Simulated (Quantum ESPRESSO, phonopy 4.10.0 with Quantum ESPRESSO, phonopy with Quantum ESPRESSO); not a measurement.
## PrP: vibrational entropy S against temperature, fitted and tested on a withheld row

System: PrP, 1 Pr and 1 P in the cell, space group Fm-3m. Cell as run: a = 4.147, b = 4.147, c = 4.147 Å, angles 60.0, 60.0, 60.0°, 2 atoms.

Method: DFT PBEsol, scalar-relativistic, plane waves, PseudoDojo norm-conserving, 4f in core pseudopotentials (phonopy 4.10.0 with Quantum ESPRESSO 7.5). Settings shared by all rows: cutoff 44 Ry, 5×5×5 k-mesh, Marzari-Vanderbilt occupations, smearing width 0.02 Ry, 2×2×2 supercell, displacement 0.03 Å, n displaced cells 2. The files freeze the 4f shell of Pr into the core, so its moment is left out. These are harmonic frequencies at zero temperature: anharmonic shifts and linewidths and thermal expansion are left out. Spin-orbit coupling is left out, which can matter for the heavy elements here. The 4f electrons are frozen in the core as for a trivalent ion, in files made for PBE, so their moments and any magnetic order are left out. The relaxation ran at 44 Ry, under the 48 Ry recommended for these files; the stress of so short a basis can leave the cell about one per cent too small.

Harmonic thermodynamic functions per atom, summed over the density of states scaled to three modes an atom; melting is ignored.

Results; the value marked ? is withheld:

| temperature (K) | vibrational entropy S (J/mol-atom/K) |
| --- | --- |
| 0 | 0.00 |
| 50 | 2.54 |
| 100 | 9.82 |
| 200 | 22.77 |
| 300 | ? |
| 400 | 38.73 |
| 500 | 44.12 |
| 600 | 48.58 |
| 700 | 52.37 |
| 800 | 55.66 |
| 900 | 58.58 |
| 1000 | 61.19 |

**Question.** What vibrational entropy S should the row at temperature = 300 K hold? Fit a suitable law to the other rows.

**Law.** At high temperature the harmonic entropy is S = 3R [ln(T/θ₀) + 1] + b/T², with kθ₀ the geometric mean of ħω, so S − 3R ln T is a straight line in 1/T² (3R = 24.943 J/(mol K), T in K). Only rows from 300 K up are used. In symbols, S − 3R ln T = c0 + c1 (10⁴/T²), with vibrational entropy S in J/mol-atom/K.

**Fit.** Least squares on 7 rows: the means are 0.026951 for 10⁴/T² and -110.988 for S − 3R ln T; the sums about the means are Sxx = 0.00210642 and Sxy = 0.0158555. So c1 = Sxy/Sxx = 7.5272 and c0 = -110.988 − c1 × 0.026951 = -111.19.

| temperature (K) | 10⁴/T² | S − 3R ln T | computed | fit | computed − fit |
| --- | --- | --- | --- | --- | --- |
| 400 | 0.0625 | -110.7175 | 38.73 | 38.728 | 0.002 |
| 500 | 0.04 | -110.8935 | 44.12 | 44.125 | -0.005 |
| 600 | 0.027778 | -110.9812 | 48.58 | 48.580 | 0.000 |
| 700 | 0.020408 | -111.0362 | 52.37 | 52.370 | 0.000 |
| 800 | 0.015625 | -111.0769 | 55.66 | 55.665 | -0.005 |
| 900 | 0.012346 | -111.0949 | 58.58 | 58.578 | 0.002 |
| 1000 | 0.01 | -111.1129 | 61.19 | 61.188 | 0.002 |

The intercept is 3R (1 − ln θ₀), so θ₀ = exp(1 − c0/3R) = 235 K, or 163 cm⁻¹.

**Prediction.** At temperature = 300 K, 10⁴/T² = 0.11111, the fit gives S − 3R ln T = -110.3537, so the law predicts 31.918 J/mol-atom/K. The computed value is 31.91 J/mol-atom/K, 0.008 below the prediction (under 0.1 % of it). The row lies beyond the fitted rows, so this is an extrapolation.

[Hosts, paths, dates, database ids (printed as entryN), source tags and the programs' standing remarks are cut or masked in the printed files.]
